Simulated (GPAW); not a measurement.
# Near-edge structure at the Se K edge of Cu2Se (Fm-3m)

What does one-electron theory with a core hole give for the Se K edge of Cu2Se (Fm-3m)?

Method: X-ray absorption from dipole matrix elements to empty bands, plane-wave PAW LDA, in GPAW 26.7.0.

Report form: the programs' logs are mostly left out.

### 1. Starting point

Symmetry: Fm-3m, No. 225, cubic system. The conventional cell has a = 5.802 Å, b = 5.802 Å, c = 5.802 Å, α = 90.00°, β = 90.00°, γ = 90.00°. Nearest to Se lie 8 Cu at 2.51 Å. Nearest to Cu lie 4 Se at 2.51 Å. Farther neighbours and most contacts between anions are not listed.

### 2. The field without a hole

A plain self-consistent run shows whether there is a gap, which decides the set-up of the core-hole run.

Contents of scf.py:

```python
import numpy as np
from ase import Atoms
from ase.parallel import parprint, paropen
from gpaw import GPAW, PW, FermiDirac, Mixer, MixerDif, setup_paths
from gpaw.test import gen
setup_paths.insert(0, '.')
gen('Se', name='nch1s', xcname='LDA', corehole=(1, 0, 0), write_xml=True)
from gpaw.mpi import world
world.barrier()

atoms = Atoms('SeCu2',
    cell=[[0, 2.901009, 2.901009],
     [2.901009, 0, 2.901009],
     [2.901009, 2.901009, 0]],
    scaled_positions=[[0, 0, 0],
     [0.25, 0.25, 0.25],
     [0.75, 0.75, 0.75]],
    pbc=True)
atoms.calc = calc = GPAW(legacy_gpaw=True, mode=PW(430, force_complex_dtype=True), xc='LDA', setups={0: 'nch1s'},
    kpts={'size': (7, 7, 7), 'gamma': True}, occupations=FermiDirac(0.05),
    charge=0, mixer=Mixer(0.1, 5, 50), maxiter=150,
    convergence={'density': 0.0001, 'eigenstates': 1e-6}, txt='scf.txt')
energy = atoms.get_potential_energy() + calc.get_reference_energy()
ef = calc.get_fermi_level()
out = dict(energy=energy, fermi=ef, forces=atoms.get_forces().tolist())
parprint(f'all-electron energy {energy:.4f} eV, Fermi level {ef:.4f} eV')
ev = np.array([[calc.get_eigenvalues(k, s) for k in range(len(calc.get_ibz_k_points()))] for s in range(calc.get_number_of_spins())])
out['homo'], out['lumo'], out['counts'] = ev[ev < ef].max(), ev[ev > ef].min(), sorted(set((ev < ef).sum((0, 2)).tolist()))
out['filled'] = (ev[:, 0] < ef).sum(1).tolist()
import json
with paropen('out.json', 'w') as f:
    json.dump(out, f)
```

Started as:

```bash
> OMP_NUM_THREADS=1 mpirun -n 4 gpaw python scf.py
```

Wall time 4.6 s (4 MPI ranks of Intel Xeon 6975P-C (Granite Rapids), shared host); peak memory 0.18 GiB; 18 s of CPU time.

The mesh shows no gap, so the system is treated as a metal and the core electron is put at the Fermi level (neutral cell).

### 3. Spectrum without a core hole, Se atom 1

Without a hole the spectrum is the empty density of states of the right symmetry on the absorber, weighted by matrix elements. It needs only the small cell and serves as the baseline. The data set with a hole of occupation 0 only carries the core orbital.

The absorber has 8 Cu at 2.51 Å (cubic, site symmetry m-3m).

Contents of xas.py:

```python
import numpy as np
from ase import Atoms
from ase.parallel import parprint, paropen
from gpaw import GPAW, PW, FermiDirac, Mixer, MixerDif, setup_paths
from gpaw.test import gen
setup_paths.insert(0, '.')
gen('Se', name='nch1s', xcname='LDA', corehole=(1, 0, 0), write_xml=True)
from gpaw.mpi import world
world.barrier()

atoms = Atoms('SeCu2',
    cell=[[0, 2.901009, 2.901009],
     [2.901009, 0, 2.901009],
     [2.901009, 2.901009, 0]],
    scaled_positions=[[0, 0, 0],
     [0.25, 0.25, 0.25],
     [0.75, 0.75, 0.75]],
    pbc=True)
atoms.calc = calc = GPAW(legacy_gpaw=True, mode=PW(430, force_complex_dtype=True), xc='LDA', setups={0: 'nch1s'},
    kpts={'size': (10, 10, 10), 'gamma': True}, occupations=FermiDirac(0.1),
    charge=0, mixer=Mixer(0.1, 5, 50), maxiter=150,
    convergence={'density': 0.0001, 'eigenstates': 1e-6}, txt='scf.txt')
energy = atoms.get_potential_energy() + calc.get_reference_energy()
ef = calc.get_fermi_level()
out = dict(energy=energy, fermi=ef, forces=atoms.get_forces().tolist())
parprint(f'all-electron energy {energy:.4f} eV, Fermi level {ef:.4f} eV')
ev = np.array([[calc.get_eigenvalues(k, s) for k in range(len(calc.get_ibz_k_points()))] for s in range(calc.get_number_of_spins())])
out['homo'], out['lumo'], out['counts'] = ev[ev < ef].max(), ev[ev > ef].min(), sorted(set((ev < ef).sum((0, 2)).tolist()))
out['filled'] = (ev[:, 0] < ef).sum(1).tolist()

from ase.units import Ha
from gpaw.xas import dipole_matrix_elements
nb = int(calc.get_number_of_electrons() / 2) + 32
top = nb
nscf = calc.fixed_density(kpts={'size': (8, 8, 8), 'gamma': True},
    convergence={'eigenstates': 1.0}, txt='nscf.txt')
nscf.diagonalize_full_hamiltonian(nbands=nb)
cell = atoms.cell.array
ops = [cell.T @ U.T @ np.linalg.inv(cell.T) for U in nscf.wfs.kd.symmetry.op_scc]
E = np.arange(-25, 34, 0.1)
fwhm = np.interp(E, [4, 25], [2.33, 3.5])
Y, X, zero, highest = 0, 0, 1e9, 1e9
for spin in range(nscf.get_number_of_spins()):
    wfs = nscf.wfs
    mine = wfs.bd.get_slice()  # this rank's bands
    A = dipole_matrix_elements(wfs.setups[0])
    eps = np.zeros((wfs.kd.nibzkpts, nb))
    d = np.zeros((3, A.shape[1], wfs.kd.nibzkpts, nb), complex)
    for kpt in wfs.kpt_u:
        if kpt.s == spin and 0 in kpt.P_ani:
            eps[kpt.k, mine] = kpt.eps_n * Ha
            d[:, :, kpt.k, mine] = (kpt.weight * wfs.nspins / 2) ** 0.5 * np.inner(A, kpt.P_ani[0])
    world.sum(eps)
    world.sum(d)
    T = np.einsum('amkn,bmkn->abkn', d, d.conj()).real
    T = sum(np.einsum('ai,ijkn,bj->abkn', R, T, R) for R in ops) / len(ops)
    empty = eps > ef
    zero, highest = min(zero, eps[empty].min()), min(highest, eps[:, top - 1].min())
    lines = [(eps, T, empty)] if spin == 0 else lines + [(eps, T, empty)]
for eps, T, empty in lines:
    f = np.einsum('aakn->akn', T).reshape(3, -1)
    x = eps.ravel() - zero
    w = np.interp(x, E, fwhm) / 2.35482
    g = np.exp(-0.5 * ((E[:, None] - x) / w) ** 2) / (w * (2 * np.pi) ** 0.5)
    Y = Y + (f * empty.ravel()) @ g.T
    X = X + (f * ~empty.ravel()) @ g.T
out.update(E=E.round(2).tolist(), xas=Y.tolist(), xes=X.tolist(), zero=zero, valid=highest - zero, nk=len(eps), nb=nb)
for i in range(0, len(E), 10):
    parprint(f'{E[i]:7.2f}', *(f'{v:10.3e}' for v in Y[:, i]))
import json
with paropen('out.json', 'w') as f:
    json.dump(out, f)
```

Started as:

```bash
> OMP_NUM_THREADS=1 mpirun -n 4 gpaw python xas.py
```

Run time: 17 s. Hardware: 4 MPI ranks; peak memory 0.31 GiB; 66 s of CPU time.

The Se K spectrum, Se atom 1, no core hole (energy from the lowest empty level; intensity scaled to a mean of 1 over the first 20 eV):

```csv
E (eV),intensity
-2.0,0.01
-1.5,0.02
-1.0,0.06
-0.5,0.13
0.0,0.24
0.5,0.38
1.0,0.51
1.5,0.62
2.0,0.72
2.5,0.85
3.0,1.06
3.5,1.34
4.0,1.61
4.5,1.77
5.0,1.82
5.5,1.80
6.0,1.76
6.5,1.68
7.0,1.57
7.5,1.45
8.0,1.31
8.5,1.15
9.0,1.00
9.5,0.86
10.0,0.75
10.5,0.66
11.0,0.62
11.5,0.65
12.0,0.73
12.5,0.83
13.0,0.93
13.5,0.98
14.0,0.99
14.5,0.97
15.0,0.94
15.5,0.92
16.0,0.89
16.5,0.85
17.0,0.80
17.5,0.75
18.0,0.70
18.5,0.68
19.0,0.68
19.5,0.70
20.0,0.72
20.5,0.74
21.0,0.74
21.5,0.74
22.0,0.75
22.5,0.75
23.0,0.77
23.5,0.80
24.0,0.83
24.5,0.85
25.0,0.85
25.5,0.83
26.0,0.78
26.5,0.72
27.0,0.66
27.5,0.63
28.0,0.62
28.5,0.64
29.0,0.69
29.5,0.74
30.0,0.79
30.5,0.82
31.0,0.83
31.5,0.83
32.0,0.82
```

Main maxima below 30 eV (height): 5.0 eV (1.82), 13.8 eV (0.99) and 24.8 eV (0.85). A K edge sees empty p states on the absorber.

The same matrix elements for filled bands give the Se K emission of Se atom 1 (ground-state approximation; energy from the lowest empty level, largest value 1):

| E (eV) | emission |
| --- | --- |
| -24.00 | 0.00 |
| -23.25 | 0.00 |
| -22.50 | 0.00 |
| -21.75 | 0.00 |
| -21.00 | 0.00 |
| -20.25 | 0.00 |
| -19.50 | 0.00 |
| -18.75 | 0.00 |
| -18.00 | 0.00 |
| -17.25 | 0.00 |
| -16.50 | 0.00 |
| -15.75 | 0.00 |
| -15.00 | 0.00 |
| -14.25 | 0.00 |
| -13.50 | 0.00 |
| -12.75 | 0.00 |
| -12.00 | 0.00 |
| -11.25 | 0.00 |
| -10.50 | 0.00 |
| -9.75 | 0.01 |
| -9.00 | 0.04 |
| -8.25 | 0.16 |
| -7.50 | 0.40 |
| -6.75 | 0.70 |
| -6.00 | 0.95 |
| -5.25 | 0.96 |
| -4.50 | 0.66 |
| -3.75 | 0.31 |
| -3.00 | 0.19 |
| -2.25 | 0.25 |
| -1.50 | 0.35 |
| -0.75 | 0.33 |
| 0.00 | 0.21 |
| 0.75 | 0.09 |
| 1.50 | 0.02 |
| 2.25 | 0.00 |
| 3.00 | 0.00 |

Emission maxima: -5.6 eV (1.00) and -1.2 eV (0.36).

### 4. Supercell without a hole, the energy reference

The photon energy needs a difference of total energies, so the cell and mesh of the coming hole run are first run without a hole.

scf.py, as its differences from that of step 2:

```diff
@@ -10,12 +10,21 @@
 
-atoms = Atoms('SeCu2',
-    cell=[[0, 2.901009, 2.901009],
-     [2.901009, 0, 2.901009],
-     [2.901009, 2.901009, 0]],
+atoms = Atoms('Se4Cu8',
+    cell=[[0, -5.802018, 0],
+     [-5.802018, 0, 0],
+     [0, 0, -5.802018]],
     scaled_positions=[[0, 0, 0],
+     [0.5, 0, 0.5],
+     [0, 0.5, 0.5],
+     [0.5, 0.5, 0],
+     [0.75, 0.75, 0.75],
+     [0.25, 0.75, 0.25],
+     [0.75, 0.25, 0.25],
+     [0.25, 0.25, 0.75],
      [0.25, 0.25, 0.25],
-     [0.75, 0.75, 0.75]],
+     [0.75, 0.25, 0.75],
+     [0.25, 0.75, 0.75],
+     [0.75, 0.75, 0.25]],
     pbc=True)
 atoms.calc = calc = GPAW(legacy_gpaw=True, mode=PW(430, force_complex_dtype=True), xc='LDA', setups={0: 'nch1s'},
-    kpts={'size': (7, 7, 7), 'gamma': True}, occupations=FermiDirac(0.05),
+    kpts={'size': (4, 4, 4), 'gamma': True}, occupations=FermiDirac(0.1),
     charge=0, mixer=Mixer(0.1, 5, 50), maxiter=150,
```

Started as:

```bash
> OMP_NUM_THREADS=1 mpirun -n 4 gpaw python scf.py
```

The job ended after 15 s (4 MPI ranks; peak memory 0.23 GiB).

Reference energy: -623730.114 eV with the cores included.

### 5. Spectrum with XCH, Se atom 1

The holes are 5.8 Å apart. In GPAW the data set carries the hole's charge, so charge=0 means a charged cell and charge=-1 a neutral one. The excited electron is kept in the cell, where it fills the lowest empty states and screens the hole. After the field has converged, empty bands are computed with the density fixed and the dipole matrix elements are summed.

xas.py, as its differences from that of step 3:

```diff
@@ -6,3 +6,3 @@
 setup_paths.insert(0, '.')
-gen('Se', name='nch1s', xcname='LDA', corehole=(1, 0, 0), write_xml=True)
+gen('Se', name='fch1s', xcname='LDA', corehole=(1, 0, 1), write_xml=True)
 from gpaw.mpi import world
@@ -10,13 +10,22 @@
 
-atoms = Atoms('SeCu2',
-    cell=[[0, 2.901009, 2.901009],
-     [2.901009, 0, 2.901009],
-     [2.901009, 2.901009, 0]],
+atoms = Atoms('Se4Cu8',
+    cell=[[0, -5.802018, 0],
+     [-5.802018, 0, 0],
+     [0, 0, -5.802018]],
     scaled_positions=[[0, 0, 0],
+     [0.5, 0, 0.5],
+     [0, 0.5, 0.5],
+     [0.5, 0.5, 0],
+     [0.75, 0.75, 0.75],
+     [0.25, 0.75, 0.25],
+     [0.75, 0.25, 0.25],
+     [0.25, 0.25, 0.75],
      [0.25, 0.25, 0.25],
-     [0.75, 0.75, 0.75]],
+     [0.75, 0.25, 0.75],
+     [0.25, 0.75, 0.75],
+     [0.75, 0.75, 0.25]],
     pbc=True)
-atoms.calc = calc = GPAW(legacy_gpaw=True, mode=PW(430, force_complex_dtype=True), xc='LDA', setups={0: 'nch1s'},
-    kpts={'size': (10, 10, 10), 'gamma': True}, occupations=FermiDirac(0.1),
-    charge=0, mixer=Mixer(0.1, 5, 50), maxiter=150,
+atoms.calc = calc = GPAW(legacy_gpaw=True, mode=PW(430, force_complex_dtype=True), xc='LDA', setups={0: 'fch1s'},
+    kpts={'size': (4, 4, 4), 'gamma': True}, occupations=FermiDirac(0.1),
+    charge=-1, mixer=Mixer(0.1, 5, 50), maxiter=150,
     convergence={'density': 0.0001, 'eigenstates': 1e-6}, txt='scf.txt')
@@ -32,10 +41,9 @@
 from gpaw.xas import dipole_matrix_elements
-nb = int(calc.get_number_of_electrons() / 2) + 32
-top = nb
-nscf = calc.fixed_density(kpts={'size': (8, 8, 8), 'gamma': True},
-    convergence={'eigenstates': 1.0}, txt='nscf.txt')
-nscf.diagonalize_full_hamiltonian(nbands=nb)
+nb = int(calc.get_number_of_electrons() / 2) + 119
+top, nb = nb, nb + 8 + nb // 12
+nscf = calc.fixed_density(kpts={'size': (5, 5, 5), 'gamma': True}, nbands=nb,
+    convergence={'bands': top, 'eigenstates': 5e-3}, maxiter=60, txt='nscf.txt')
 cell = atoms.cell.array
 ops = [cell.T @ U.T @ np.linalg.inv(cell.T) for U in nscf.wfs.kd.symmetry.op_scc]
-E = np.arange(-25, 34, 0.1)
+E = np.arange(-6, 34, 0.1)
 fwhm = np.interp(E, [4, 25], [2.33, 3.5])
```

Started as:

```bash
> OMP_NUM_THREADS=1 mpirun -n 4 gpaw python xas.py
```

Elapsed: 35 s, on 4 MPI ranks; peak memory 0.3 GiB.

The Se K spectrum, Se atom 1, excited-electron core hole (neutral cell) (energy from the lowest empty level; intensity scaled to a mean of 1 over the first 20 eV):

```csv
E (eV),intensity
-2.0,0.02
-1.5,0.06
-1.0,0.13
-0.5,0.27
0.0,0.44
0.5,0.63
1.0,0.81
1.5,1.00
2.0,1.22
2.5,1.46
3.0,1.70
3.5,1.87
4.0,1.95
4.5,1.93
5.0,1.83
5.5,1.68
6.0,1.48
6.5,1.27
7.0,1.07
7.5,0.91
8.0,0.79
8.5,0.69
9.0,0.62
9.5,0.57
10.0,0.57
10.5,0.63
11.0,0.72
11.5,0.82
12.0,0.91
12.5,0.96
13.0,0.98
13.5,0.97
14.0,0.94
14.5,0.89
15.0,0.83
15.5,0.77
16.0,0.73
16.5,0.71
17.0,0.71
17.5,0.71
18.0,0.72
18.5,0.72
19.0,0.73
19.5,0.73
20.0,0.75
20.5,0.76
21.0,0.78
21.5,0.79
22.0,0.80
22.5,0.81
23.0,0.83
23.5,0.84
24.0,0.84
24.5,0.82
25.0,0.80
25.5,0.76
26.0,0.72
26.5,0.69
27.0,0.68
27.5,0.69
28.0,0.72
28.5,0.76
29.0,0.81
29.5,0.86
30.0,0.89
30.5,0.91
31.0,0.92
31.5,0.90
```

Main maxima below 30 eV (height): 4.2 eV (1.95), 13.2 eV (0.98) and 23.8 eV (0.84). 

### 6. Cell without a hole, the energy reference

The cell and mesh change for the next run, so it gets a reference energy of its own.

scf.py, as its differences from that of step 4:

```diff
@@ -10,21 +10,12 @@
 
-atoms = Atoms('Se4Cu8',
-    cell=[[0, -5.802018, 0],
-     [-5.802018, 0, 0],
-     [0, 0, -5.802018]],
+atoms = Atoms('SeCu2',
+    cell=[[0, 2.901009, 2.901009],
+     [2.901009, 0, 2.901009],
+     [2.901009, 2.901009, 0]],
     scaled_positions=[[0, 0, 0],
-     [0.5, 0, 0.5],
-     [0, 0.5, 0.5],
-     [0.5, 0.5, 0],
-     [0.75, 0.75, 0.75],
-     [0.25, 0.75, 0.25],
-     [0.75, 0.25, 0.25],
-     [0.25, 0.25, 0.75],
      [0.25, 0.25, 0.25],
-     [0.75, 0.25, 0.75],
-     [0.25, 0.75, 0.75],
-     [0.75, 0.75, 0.25]],
+     [0.75, 0.75, 0.75]],
     pbc=True)
 atoms.calc = calc = GPAW(legacy_gpaw=True, mode=PW(430, force_complex_dtype=True), xc='LDA', setups={0: 'nch1s'},
-    kpts={'size': (4, 4, 4), 'gamma': True}, occupations=FermiDirac(0.1),
+    kpts={'size': (7, 7, 7), 'gamma': True}, occupations=FermiDirac(0.1),
     charge=0, mixer=Mixer(0.1, 5, 50), maxiter=150,
```

Started as:

```bash
> OMP_NUM_THREADS=1 mpirun -n 4 gpaw python scf.py
```

It took 4.5 s on 4 MPI ranks; peak memory 0.18 GiB.

### 7. Spectrum with XCH, Se atom 1

A smaller cell brings the holes closer; here they are 4.1 Å apart.

Changed against the first core-hole run: supercell atoms from 12 to 3; the field's mesh follows (4×4×4 to 7×7×7).

xas.py, as its differences from that of step 5:

```diff
@@ -10,21 +10,12 @@
 
-atoms = Atoms('Se4Cu8',
-    cell=[[0, -5.802018, 0],
-     [-5.802018, 0, 0],
-     [0, 0, -5.802018]],
+atoms = Atoms('SeCu2',
+    cell=[[0, 2.901009, 2.901009],
+     [2.901009, 0, 2.901009],
+     [2.901009, 2.901009, 0]],
     scaled_positions=[[0, 0, 0],
-     [0.5, 0, 0.5],
-     [0, 0.5, 0.5],
-     [0.5, 0.5, 0],
-     [0.75, 0.75, 0.75],
-     [0.25, 0.75, 0.25],
-     [0.75, 0.25, 0.25],
-     [0.25, 0.25, 0.75],
      [0.25, 0.25, 0.25],
-     [0.75, 0.25, 0.75],
-     [0.25, 0.75, 0.75],
-     [0.75, 0.75, 0.25]],
+     [0.75, 0.75, 0.75]],
     pbc=True)
 atoms.calc = calc = GPAW(legacy_gpaw=True, mode=PW(430, force_complex_dtype=True), xc='LDA', setups={0: 'fch1s'},
-    kpts={'size': (4, 4, 4), 'gamma': True}, occupations=FermiDirac(0.1),
+    kpts={'size': (7, 7, 7), 'gamma': True}, occupations=FermiDirac(0.1),
     charge=-1, mixer=Mixer(0.1, 5, 50), maxiter=150,
@@ -41,6 +32,7 @@
 from gpaw.xas import dipole_matrix_elements
-nb = int(calc.get_number_of_electrons() / 2) + 119
-top, nb = nb, nb + 8 + nb // 12
-nscf = calc.fixed_density(kpts={'size': (5, 5, 5), 'gamma': True}, nbands=nb,
-    convergence={'bands': top, 'eigenstates': 5e-3}, maxiter=60, txt='nscf.txt')
+nb = int(calc.get_number_of_electrons() / 2) + 32
+top = nb
+nscf = calc.fixed_density(kpts={'size': (8, 8, 8), 'gamma': True},
+    convergence={'eigenstates': 1.0}, txt='nscf.txt')
+nscf.diagonalize_full_hamiltonian(nbands=nb)
 cell = atoms.cell.array
```

Started as:

```bash
> OMP_NUM_THREADS=1 mpirun -n 4 gpaw python xas.py
```

Elapsed: 16 s, on 4 MPI ranks; peak memory 0.31 GiB.

These settings depart from the first run's and aren't meant as converged.

The scaled spectrum changes by 19 % r.m.s. A shift of -0.8 eV leaves 11 %. The highest intensity below 24 eV goes from 4.2 eV (1.95) to 3.0 eV (2.14).

```
E (eV)  first run  this run
  -2.0       0.02      0.02
  -0.5       0.27      0.26
   1.0       0.81      0.97
   2.5       1.46      2.06
   4.0       1.95      1.76
   5.5       1.68      1.24
   7.0       1.07      0.85
   8.5       0.69      0.57
  10.0       0.57      0.64
  11.5       0.82      0.99
  13.0       0.98      1.02
  14.5       0.89      0.88
  16.0       0.73      0.70
  17.5       0.71      0.69
  19.0       0.73      0.72
  20.5       0.76      0.72
  22.0       0.80      0.79
  23.5       0.84      0.84
  25.0       0.80      0.70
  26.5       0.69      0.64
  28.0       0.72      0.78
  29.5       0.86      0.83
  31.0       0.92      0.82
```

[end of part 1 of 2]

[Logs are printed without paths, hosts, clocks, repeated set-up lines and the standing remarks that a program may print on its own settings, such as how far it seeks lower states.]

[Hosts, paths, dates, database ids (printed as entryN), source tags and the programs' standing remarks are cut or masked in the printed files.]

[Lists of maxima count a maximum above −3 eV only where it reaches 4 % of the highest in the window and stands out from its surroundings by 2 % of it (1.5 % where it reaches 55 %); shoulders and weaker maxima are passed over, and of the rest the first, up to two pre-edge ones and the few strongest are named.]
